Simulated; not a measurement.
# EuAgBi: parallel and opposed starts

A self-consistent run ends on one state, which hangs on the start. Several orders of EuAgBi are therefore started and their energies compared.

Calculated with an electronic-structure code; LDA with U = 6 eV on Eu f; plane-wave spin-polarised DFT, collinear, default PAW files, self-consistent single point.

### Step 1. The structure

It takes space group P6_3/mmc (No. 194, hexagonal). Conventional cell: a = 4.877 Å, b = 4.877 Å, c = 8.139 Å, α = 90.00°, β = 90.00°, γ = 120.00°. Nearest to Eu lie 6 Bi at 3.47 Å and 6 Ag at 3.47 Å. Ag has 3 Bi at 2.82 Å and 6 Eu at 3.47 Å nearest. Nearest to Bi lie 3 Ag at 2.82 Å and 6 Eu at 3.47 Å. Farther neighbours are not listed.

### Step 2. Order 1, typed as ferro ++

The first start has every moment pointing the same way.

The input, input.yaml:

```yaml
crystal:
  lattice:
    - [4.877, 0.0, 0.0]
    - [-2.4385, 4.2236058943, 0.0]
    - [0.0, 0.0, 8.139]
  atoms:
    - { symbol: Eu, position: [0.0, 0.0, 0.0], spin: 7.0 }
    - { symbol: Eu, position: [0.0, 0.0, 0.5], spin: 7.0 }
    - { symbol: Ag, position: [0.3333333333, 0.6666666667, 0.75] }
    - { symbol: Ag, position: [0.6666666667, 0.3333333333, 0.25] }
    - { symbol: Bi, position: [0.3333333333, 0.6666666667, 0.25] }
    - { symbol: Bi, position: [0.6666666667, 0.3333333333, 0.75] }
magnetization:
  spin_polarized: true
kpoints:
  mp_grid: { grid: [10, 10, 6] }
hamiltonian:
  xc: lda
  hubbard:
    sites: [{ species: Eu, l: f, u_eff: 6.0 }]
    projectors: ortho-atomic
scf:
  occupations: { method: fermi_dirac, width: 0.05 }
  lower_state_search: "off"
checkpoint:
  write: ground.run
  compress: false
  write_wavefunctions: false
  write_every: 100000
```

Run with:

```console
$ dft run input.yaml --threads 4 --pin off --max-ram 8192MiB --backend cpu --events-out ev --progress --plain --runs-dir out
```

Numbers of over 12 decimals in the logs are rounded to 6 here.

The log of the run:

```text
Engine: dft, aarch64-unknown-linux-gnu
Pseudopotentials: kind: paw
Pseudopotential: Eu, paw, valence charge 17, recommended cutoff 420 eV (normal), Eu.paw
Pseudopotential: Ag, paw, valence charge 19, recommended cutoff 420 eV (normal), Ag.paw
Pseudopotential: Bi, paw, valence charge 15, recommended cutoff 420 eV (normal), Bi.paw
Functional definition: SPW92
  exchange = slater_x
  correlation = pw_c
Crystal: 6 atoms, lattice volume = 167.651 Å³
Basis set: ecut = 420 eV, 3273 PW (Γ)
Bands: 70, of which v1, the nominal top of the filled ones, is band 51 counted from 1 (50 counted from 0)
Symmetry: 24 space group operations
Space group: P63/mmc (ITA 194), of the structure as read, at distance tolerance 5.5e-5 Å
Magnetic group: BNS 194.263 (UNI 1493), of the structure as read, at distance tolerance 5.5e-5 Å
k-points: 56 of 600
Non-local potential: Eu, projectors of the file, l = 0: 3, l = 1: 2, l = 2: 2, l = 3: 3
Non-local potential: Ag, projectors of the file, l = 0: 3, l = 1: 2, l = 2: 2, l = 3: 1
Non-local potential: Bi, projectors of the file, l = 0: 2, l = 1: 2, l = 2: 2, l = 3: 2
PAW form: soft (Blöchl's): semilocal exchange-correlation on the pseudo side does not see the compensation charge
PAW frozen core: Eu, regenerated for the run's functional, and the local potential with it (the file was generated under x = pbe(κ = 0.804, μ = 0.219515), c = pbe(β = 0.066725))
PAW frozen core: Ag, regenerated for the run's functional, and the local potential with it (the file was generated under x = pbe(κ = 0.804, μ = 0.219515), c = pbe(β = 0.066725))
PAW frozen core: Bi, regenerated for the run's functional, and the local potential with it (the file was generated under x = pbe(κ = 0.804, μ = 0.219515), c = pbe(β = 0.066725))
PAW one-centre angular grid: Eu, 590 points (default); XC on 64 Gauss nodes
PAW one-centre angular grid: Ag, 590 points (default); XC on 64 Gauss nodes
PAW one-centre angular grid: Bi, 590 points (default); XC on 64 Gauss nodes
Initial density: superposition of atomic densities (chi_scale 0.1, normalization cell)
Starting moments: Σ|m| = 14 μB on 2 of 6 sites
Initial wavefunctions: pseudopotential atomic-orbital guess
Functional: x = slater, c = lda
SCF iter   1: F=—  HF=-56221.113425 eV  |F-HF|=—  |Δ(HF+E_count)|=         —  Δρ=2.31e-1 (↑2.31e-1 ↓1.70e-1)  dr2=1.39e1  dr2_m=6.04e1  M=14.234 μB ∫|m|=14.924 μB  β_m=1.00  ethr=3.10e-3  ⟨swp⟩=6.1  Hψ=25971  notcnv=0  defer=6
preconditioner: auto → Kerker (q_TF=auto, 2.511 Å⁻¹)  [metal: Δε(μ)=0.029 eV  Ē_g=13.973 eV  σ=0.050 eV  W_gap=0.14  n_scr=36 (ndim 8)  ℏωp=26.0 eV  f_vac=0.000  D(μ)=1.21/eV (n_scr^D=2)]
spin=Collinear: Kerker preconditioning applied to the charge; magnetization (m = ρ↑ − ρ↓) channel mixes plain (no charge-response kernel on spin).
SCF iter   2: F=—  HF=-56205.743931 eV  |F-HF|=—  |Δ(HF+E_count)|=    1.54e1  Δρ=4.38e-2 (↑4.38e-2 ↓1.91e-2)  dr2=3.03e0  dr2_m=1.19e0  M=14.074 μB ∫|m|=14.519 μB  β_m=1.00  ethr=3.10e-3  ⟨swp⟩=3.5  Hψ=18651  notcnv=0  defer=811
SCF iter   3: F=—  HF=-56210.737032 eV  |F-HF|=—  |Δ(HF+E_count)|=    4.99e0  Δρ=1.19e-2 (↑1.19e-2 ↓6.02e-3)  dr2=5.11e-1  dr2_m=3.24e-2  M=14.041 μB ∫|m|=14.372 μB  β_m=1.00  ethr=2.97e-3  ⟨swp⟩=3.9  Hψ=17499  notcnv=0  defer=803
SCF iter   4: F=—  HF=-56216.114464 eV  |F-HF|=—  |Δ(HF+E_count)|=    5.38e0  Δρ=1.12e-2 (↑1.12e-2 ↓4.56e-3)  dr2=2.41e-1  dr2_m=4.05e-2  M=14.024 μB ∫|m|=14.294 μB  β_m=0.30  ethr=5.01e-4  ⟨swp⟩=4.9  Hψ=18694  notcnv=0  defer=778
SCF iter   5: F=—  HF=-56220.144847 eV  |F-HF|=—  |Δ(HF+E_count)|=    4.03e0  Δρ=4.34e-3 (↑2.05e-3 ↓4.34e-3)  dr2=3.48e-2  dr2_m=1.14e-2  M=14.031 μB ∫|m|=14.304 μB  β_m=1.00  ethr=2.36e-4  ⟨swp⟩=3.6  Hψ=14691  notcnv=0  defer=764
SCF iter   6: F=—  HF=-56221.434758 eV  |F-HF|=—  |Δ(HF+E_count)|=    1.29e0  Δρ=1.85e-3 (↑1.46e-3 ↓1.85e-3)  dr2=1.16e-2  dr2_m=9.61e-4  M=14.030 μB ∫|m|=14.292 μB  β_m=1.00  ethr=3.41e-5  ⟨swp⟩=2.6  Hψ=14140  notcnv=0  defer=764
SCF iter   7: F=—  HF=-56221.951756 eV  |F-HF|=—  |Δ(HF+E_count)|=   5.17e-1  Δρ=2.75e-3 (↑2.75e-3 ↓6.80e-4)  dr2=8.03e-3  dr2_m=3.74e-3  M=14.026 μB ∫|m|=14.279 μB  β_m=0.30  ethr=1.14e-5  ⟨swp⟩=3.1  Hψ=13967  notcnv=0  defer=764
SCF iter   8: F=—  HF=-56222.155542 eV  |F-HF|=—  |Δ(HF+E_count)|=   2.04e-1  Δρ=1.53e-3 (↑1.53e-3 ↓6.86e-4)  dr2=1.50e-3  dr2_m=1.70e-3  M=14.027 μB ∫|m|=14.280 μB  β_m=0.30  ethr=7.87e-6  ⟨swp⟩=2.1  Hψ=13478  notcnv=0  defer=763
Mixer restart at iter 8: flushing history
spin-set hold released at iteration 8 (site moments contracting): the magnetisation degrees of freedom join the quasi-Newton model from the next iteration; the mixer history was flushed
SCF iter   9: F=—  HF=-56222.258785 eV  |F-HF|=—  |Δ(HF+E_count)|=   1.03e-1  Δρ=8.60e-4 (↑8.60e-4 ↓7.53e-4)  dr2=3.04e-4  dr2_m=9.27e-4  M=14.028 μB ∫|m|=14.280 μB  β_m=0.65  ethr=1.48e-6  ⟨swp⟩=2.0  Hψ=11872  notcnv=0  defer=763
SCF iter  10: F=—  HF=-56222.365289 eV  |F-HF|=—  |Δ(HF+E_count)|=   1.07e-1  Δρ=1.47e-3 (↑1.47e-3 ↓2.67e-4)  dr2=1.80e-3  dr2_m=1.14e-3  M=14.027 μB ∫|m|=14.274 μB  β_m=0.52  ethr=2.98e-7  ⟨swp⟩=3.1  Hψ=18465  notcnv=0  defer=763
SCF iter  11: F=—  HF=-56222.363874 eV  |F-HF|=—  |Δ(HF+E_count)|=   1.42e-3  Δρ=3.24e-4 (↑3.24e-4 ↓2.66e-4)  dr2=2.37e-5  dr2_m=1.31e-4  M=14.028 μB ∫|m|=14.277 μB  β_m=0.76  ethr=2.98e-7  ⟨swp⟩=2.5  Hψ=13006  notcnv=0  defer=763
SCF iter  12: F=—  HF=-56222.363824 eV  |F-HF|=—  |Δ(HF+E_count)|=   5.03e-5  Δρ=1.05e-4 (↑1.05e-4 ↓6.55e-5)  dr2=7.94e-6  dr2_m=1.03e-5  M=14.028 μB ∫|m|=14.277 μB  β_m=0.88  ethr=2.32e-8  ⟨swp⟩=2.0  Hψ=12140  notcnv=0  defer=763
SCF iter  13: F=—  HF=-56222.363825 eV  |F-HF|=—  |Δ(HF+E_count)|=   1.65e-6  Δρ=1.01e-5 (↑9.74e-6 ↓1.01e-5)  dr2=1.26e-6  dr2_m=5.76e-9  M=14.028 μB ∫|m|=14.278 μB  β_m=0.94  ethr=7.79e-9  ⟨swp⟩=2.0  Hψ=9306  notcnv=0  defer=763
SCF iter  14: F=—  HF=-56222.363825 eV  |F-HF|=—  |Δ(HF+E_count)|=   1.90e-7  Δρ=6.05e-6 (↑6.05e-6 ↓5.75e-6)  dr2=2.02e-7  dr2_m=6.42e-10  M=14.028 μB ∫|m|=14.278 μB  β_m=0.79  ethr=1.23e-9  ⟨swp⟩=2.1  Hψ=9932  notcnv=0  defer=763
SCF iter  15: F=-56222.363825 eV  HF=-56222.363825 eV  |F-HF|=4.85e-9  |Δ(HF+E_count)|=   5.42e-8  Δρ=1.03e-6 (↑9.46e-7 ↓1.03e-6)  dr2=8.01e-9  dr2_m=2.34e-10  M=14.028 μB ∫|m|=14.278 μB  ethr=9.80e-11  ⟨swp⟩=13.6  Hψ=32979  notcnv=0
SCF 1 converged in 15 iterations: F = -56222.363825 eV  dr2 = 8.01e-9
  greatest PAW one-centre occupation: 1.002 electrons in one spin orbital (limit 2), on the Ag atom at site 3 (counted from 0), in its partial waves of l = 0
SCF converged after 15 iterations
Magnetization: 14.0284 μB (58.0142 up, 43.9858 down)
Absolute magnetization: 14.2810 μB (∫|ρ↑−ρ↓|, with the PAW one-centre terms)
Spin contamination: 0.0392 ħ² per cell (⟨S²⟩ above its minimum at these occupations)
Per-site moments (μB) at R_I (Å): [(6.962819, 1.433020), (6.962819, 1.433020), (-0.00918494, 1.161492), (-0.00918494, 1.161492), (-0.032158, 1.161492), (-0.032158, 1.161492)]
Free energy (F): -56222.363825 eV
Harris-Foulkes:  -56222.363825 eV  (|F-HF|=4.85e-9)
Internal energy: -56222.358966 eV  (E = F + TS)
E sigma→0 (E₀):  -56222.361396 eV
Entropy (-TS):   -0.004859 eV (-0.810 meV/atom)
Fermi energy:    12.089134 eV
--- Per-component energies (eV) ---
  E_band       = -822.044420
  E_kinetic    = 2364.381097
  E_local      = -12546.987922  (includes V_loc(G=0)·N_el)
  E_nonlocal   = 2275.898368
  E_hartree    = 5080.345672
  E_xc         = -1015.893843
  E_vxc        = -1159.036841  (∫ρ·V_xc dr)
  E_hubbard    = 0.263919  (on-site DFT+U / exact-exchange correction)
  E_vhub       = -41.292689  (the Hubbard potential's part of the band-sum identity)
  E_paw        = -40636.849550  (= ΣΔE_a)
  E_vpaw       = -1875.696742  (= ΣTr[D̂ρ^β])
  E_aug_tail   = -0.000568  (compensation charges beyond the density's cutoff)
  E_ewald      = -11747.225761
  E_core_change = 3.709622  (= ΣΔE_core)
  E_smearing   = -0.004859  (= −TS)
  E_closure    = -0.000000  (closes the sum)
  Σ components = -56222.363825   (vs F -56222.363825, Δ=0.00e0)
Occupation matrices written to <dir>
```

Wall time 39 s (4 threads of Arm Neoverse V1, shared host); peak memory 1.4 GiB.

Site moment by atom:

```tsv
atom	site moment (μB)
Eu1	6.96
Eu2	6.96
Ag3	-0.01
Ag4	-0.01
Bi5	-0.03
Bi6	-0.03
```

The run ends ferromagnetic, with moments up to 6.96 μB.

### Step 3. Run 2 (antiferro +−)

Now an order with opposed moments, at the same cutoff and smearing.

Edit input.yaml of step 2 so:

```diff
@@ -7,3 +7,3 @@
     - { symbol: Eu, position: [0.0, 0.0, 0.0], spin: 7.0 }
-    - { symbol: Eu, position: [0.0, 0.0, 0.5], spin: 7.0 }
+    - { symbol: Eu, position: [0.0, 0.0, 0.5], spin: -7.0 }
     - { symbol: Ag, position: [0.3333333333, 0.6666666667, 0.75] }
```

The log of the run:

```text
[...]
Crystal: 6 atoms, lattice volume = 167.651 Å³
Basis set: ecut = 420 eV, 3273 PW (Γ)
Bands: 70, of which v1, the nominal top of the filled ones, is band 51 counted from 1 (50 counted from 0)
Symmetry: 12 space group operations
[...]
k-points: 72 of 600
[...]
Starting moments: Σ|m| = 14 μB on 2 of 6 sites
Starting magnetic order: altermagnet, g-wave, bulk spin-momentum locking; spin-degenerate planes through Γ normal to [0 0 1], [1 -1 0], [1 2 0], [2 1 0] of the run's lattice
[...]
SCF iter   1: F=—  HF=-56221.261709 eV  |F-HF|=—  |Δ(HF+E_count)|=         —  Δρ=2.03e-1 (↑2.03e-1 ↓2.03e-1)  dr2=1.40e1  dr2_m=6.04e1  M=0.000 μB ∫|m|=15.034 μB  β_m=1.00  ethr=3.10e-3  ⟨swp⟩=5.6  Hψ=33738  notcnv=0  defer=241
[...]
SCF iter  15: F=-56222.363407 eV  HF=-56222.363407 eV  |F-HF|=3.89e-9  |Δ(HF+E_count)|=   3.54e-8  Δρ=8.86e-7 (↑8.81e-7 ↓8.86e-7)  dr2=6.28e-9  dr2_m=1.92e-10  M=-0.000 μB ∫|m|=14.297 μB  ethr=9.80e-11  ⟨swp⟩=15.3  Hψ=51038  notcnv=0
SCF 1 converged in 15 iterations: F = -56222.363407 eV  dr2 = 6.28e-9
[...]
SCF converged after 15 iterations
Magnetization: -0.0000 μB (51.0000 up, 51.0000 down)
Absolute magnetization: 14.2981 μB (∫|ρ↑−ρ↓|, with the PAW one-centre terms)
[...]
Per-site moments (μB) at R_I (Å): [(6.972596, 1.433020), (-6.972597, 1.433020), (1.304725889507557e-9, 1.161492), (1.3047258041721522e-9, 1.161492), (-5.602051686923497e-10, 1.161492), (-5.602049564142055e-10, 1.161492)]
Free energy (F): -56222.363407 eV
[...]
Internal energy: -56222.357467 eV  (E = F + TS)
E sigma→0 (E₀):  -56222.360437 eV
Entropy (-TS):   -0.005940 eV (-0.990 meV/atom)
Fermi energy:    12.100229 eV
[...]
Occupation matrices written to <dir>
```

Elapsed: 45 s, on 4 threads; peak memory 1.6 GiB.

Site moment by atom:

```tsv
atom	site moment (μB)
Eu1	6.97
Eu2	-6.97
Ag3	0.00
Ag4	0.00
Bi5	0.00
Bi6	0.00
```

The run ends antiferromagnetic, with moments up to 6.97 μB, 0.0697 meV an atom above the first run in free energy.

### Step 4. Order 3, typed as antiferro q=(0,1/2,0) +−+−

Wavevectors q are in fractions of the reciprocal vectors of the first cell as typed.

The cell is doubled to 12 atoms to hold this order.

input.yaml, the sections that differ from step 3:

```yaml
crystal:
  lattice:
    - [4.877, 0.0, 0.0]
    - [-4.877, 8.4472117886, 0.0]
    - [0.0, 0.0, 8.139]
  atoms:
    - { symbol: Eu, position: [0.0, 0.0, 0.0], spin: 7.0 }
    - { symbol: Eu, position: [0.0, 0.5, 0.0], spin: -7.0 }
    - { symbol: Eu, position: [0.0, 0.0, 0.5], spin: 7.0 }
    - { symbol: Eu, position: [0.0, 0.5, 0.5], spin: -7.0 }
    - { symbol: Ag, position: [0.3333333333, 0.3333333334, 0.75] }
    - { symbol: Ag, position: [0.3333333333, 0.8333333333, 0.75] }
    - { symbol: Ag, position: [0.6666666667, 0.1666666666, 0.25] }
    - { symbol: Ag, position: [0.6666666667, 0.6666666666, 0.25] }
    - { symbol: Bi, position: [0.3333333333, 0.3333333334, 0.25] }
    - { symbol: Bi, position: [0.3333333333, 0.8333333333, 0.25] }
    - { symbol: Bi, position: [0.6666666667, 0.1666666666, 0.75] }
    - { symbol: Bi, position: [0.6666666667, 0.6666666666, 0.75] }
kpoints:
  mp_grid: { grid: [10, 5, 6] }
# magnetization, hamiltonian, scf, checkpoint: as in step 3
```

The log of the run:

```text
[...]
Crystal: 12 atoms, lattice volume = 335.303 Å³
Basis set: ecut = 420 eV, 6563 PW (Γ)
Bands: 140, of which v1, the nominal top of the filled ones, is band 102 counted from 1 (101 counted from 0)
Symmetry: 8 space group operations
[...]
k-points: 72 of 300
[...]
Starting moments: Σ|m| = 28 μB on 4 of 12 sites
[...]
Free energy (F): -112444.732843 eV
[...]
Internal energy: -112444.720815 eV  (E = F + TS)
E sigma→0 (E₀):  -112444.726829 eV
Entropy (-TS):   -0.012028 eV (-1.002 meV/atom)
Fermi energy:    12.097626 eV
[...]
Occupation matrices written to <dir>
[key lines of the parts left out:]
SCF converged after 15 iterations
Magnetization: 0.0000 μB (102.0000 up, 102.0000 down)
```

Run time: 3.4 min. Hardware: 4 threads; peak memory 5.3 GiB; 14 min of CPU time.

Site moment by atom:

```tsv
atom	site moment (μB)
Eu1	6.98
Eu2	-6.98
Eu3	6.98
Eu4	-6.98
Ag5	0.00
Ag6	0.00
Ag7	0.00
Ag8	0.00
Bi9	0.01
Bi10	-0.01
Bi11	-0.01
Bi12	0.01
```

The run ends antiferromagnetic, with moments up to 6.98 μB, 0.433 meV an atom below the first run in free energy.

### Step 5. Order 4, typed as antiferro q=(0,1/2,1/2) +−+−

The cell is doubled to 12 atoms to hold this order.

This run holds the same structure in another cell (c 8.139 → 9.488 Å, α 90.0 → 59.1°, β 90.0 → 104.9°).

input.yaml, the sections that differ from step 4:

```yaml
crystal:
  lattice:
    - [4.877, 0.0, 0.0]
    - [-4.877, 8.4472117886, 0.0]
    - [-2.4385, 4.2236058943, 8.139]
  atoms:
    - { symbol: Eu, position: [0.0, 0.0, 0.0], spin: 7.0 }
    - { symbol: Eu, position: [0.0, 0.5, 0.0], spin: -7.0 }
    - { symbol: Eu, position: [0.0, 0.75, 0.5], spin: 7.0 }
    - { symbol: Eu, position: [0.0, 0.25, 0.5], spin: -7.0 }
    - { symbol: Ag, position: [0.3333333333, 0.9583333334, 0.75] }
    - { symbol: Ag, position: [0.3333333333, 0.4583333333, 0.75] }
    - { symbol: Ag, position: [0.6666666667, 0.0416666666, 0.25] }
    - { symbol: Ag, position: [0.6666666667, 0.5416666666, 0.25] }
    - { symbol: Bi, position: [0.3333333333, 0.2083333333, 0.25] }
    - { symbol: Bi, position: [0.3333333333, 0.7083333333, 0.25] }
    - { symbol: Bi, position: [0.6666666667, 0.7916666666, 0.75] }
    - { symbol: Bi, position: [0.6666666667, 0.2916666666, 0.75] }
kpoints:
  mp_grid: { grid: [12, 6, 12] }
# magnetization, hamiltonian, scf, checkpoint: as in step 4
```

The log of the run:

```text
Engine: dft, aarch64-unknown-linux-gnu
Pseudopotentials: kind: paw
Pseudopotential: Eu, paw, valence charge 17, recommended cutoff 420 eV (normal), Eu.paw
Pseudopotential: Ag, paw, valence charge 19, recommended cutoff 420 eV (normal), Ag.paw
Pseudopotential: Bi, paw, valence charge 15, recommended cutoff 420 eV (normal), Bi.paw
Functional definition: SPW92
  exchange = slater_x
  correlation = pw_c
Crystal: 12 atoms, lattice volume = 335.303 Å³
Basis set: ecut = 420 eV, 6529 PW (Γ)
[...]
SCF iter   4: F=—  HF=-112433.519902 eV  |F-HF|=—  |Δ(HF+E_count)|=    1.20e1  Δρ=3.48e-3 (↑3.48e-3 ↓3.48e-3)  dr2=8.76e-2  dr2_m=2.04e-2  M=0.000 μB ∫|m|=28.639 μB  β_m=0.30  ethr=3.72e-4  ⟨swp⟩=8.8  Hψ=67460  notcnv=0  defer=37
SCF iter   5: F=—  HF=-112440.243943 eV  |F-HF|=—  |Δ(HF+E_count)|=    6.72e0  Δρ=4.13e-3 (↑4.13e-3 ↓4.13e-3)  dr2=2.86e-2  dr2_m=4.21e-2  M=0.000 μB ∫|m|=28.588 μB  β_m=0.30  ethr=4.29e-5  ⟨swp⟩=9.5  Hψ=68010  notcnv=0  defer=242
Mixer restart at iter 5: flushing history
spin-set hold released at iteration 5 (site moments contracting): the magnetisation degrees of freedom join the quasi-Newton model from the next iteration; the mixer history was flushed
```

It took 6.5 min on 4 threads; peak memory 7.4 GiB.

Residual by cycle:

cycle, log10 residual and a bar from the least value:
```
        1        1.4 ##############################
        2        0.8 ########################
        3       -0.1 ##############
        4       -1.1 #####
        5       -1.5
```

The run was cut off at its time limit.

After 5 cycles the residual stands at 0.029.

(Part 1 of 2 ends here.)

[Logs and program files are shortened in this print: banners, set-up blocks, solver, clock and traceback lines can be left out without a mark of their own.]

[Logs are printed without paths, hosts, clocks, repeated set-up lines and the standing remarks that a program may print on its own settings, such as how far it seeks lower states.]

[Hosts, paths, dates, database ids (printed as entryN), source tags and the programs' standing remarks are cut or masked in the printed files.]

[Where a cell is said to come from a database of computed structures, the database is the Materials Project.]
